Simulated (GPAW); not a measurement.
An input for GPAW 26.7.0 (NaHO (R3m)):

```python
import json
import numpy as np
from gpaw.mpi import world
from gpaw.response.g0w0 import G0W0

gw = G0W0('full.gpw',
    filename='gw',
    kpts=[0],
    bands=(5, 9),
    ecut=120,
    nbands=95,
    integrate_gamma='WS',
    ppa=True)
gw.calculate()
res = {mode: {k: v for k, v in r.items() if k != 'sigma_eskwn'}
       for mode, r in gw.all_results.items()}

if world.rank == 0:
    with open('result.json', 'w') as f:
        json.dump(res, f, default=lambda x: x.tolist())
```

```sh
mpirun -n 4 gpaw python run.py
```

The stored states that it reads are on a 4×4×4 mesh. It takes space group R3m (No. 160, trigonal). Conventional cell: a = 3.811 Å, b = 3.811 Å, c = 7.622 Å, α = 90.00°, β = 90.00°, γ = 120.00°. Nearest to Na lie 3 H at 2.26 Å and 6 O at 2.44 to 2.65 Å. H has 1 O at 0.97 Å and 3 Na at 2.26 Å nearest. O has 1 H at 0.97 Å and 6 Na at 2.44 to 2.65 Å nearest. Farther neighbours and most contacts between anions are not listed.

Q: Estimate wall time and host memory on 4 MPI ranks of Arm Neoverse V1, shared host.

It took 15 s; on shared hardware allow 7.6 s to 30 s. Peak host memory was 1.1 GiB.

The screening grows as filled bands × empty bands × pairs of k points, times the square of the screening basis for the matrix.

[Paths, hosts, dates, memory and timing lines, banners, echoed tables and standing remarks are left out of the program output.]

[Logs are printed without paths, hosts, clocks, repeated set-up lines and the standing remarks that a program may print on its own settings, such as how far it seeks lower states.]

[Runs of the session that timed out or met a known fault of the program may be left out.]

[Hosts, paths, dates, database ids (printed as entryN), source tags and the programs' standing remarks are cut or masked in the printed files.]
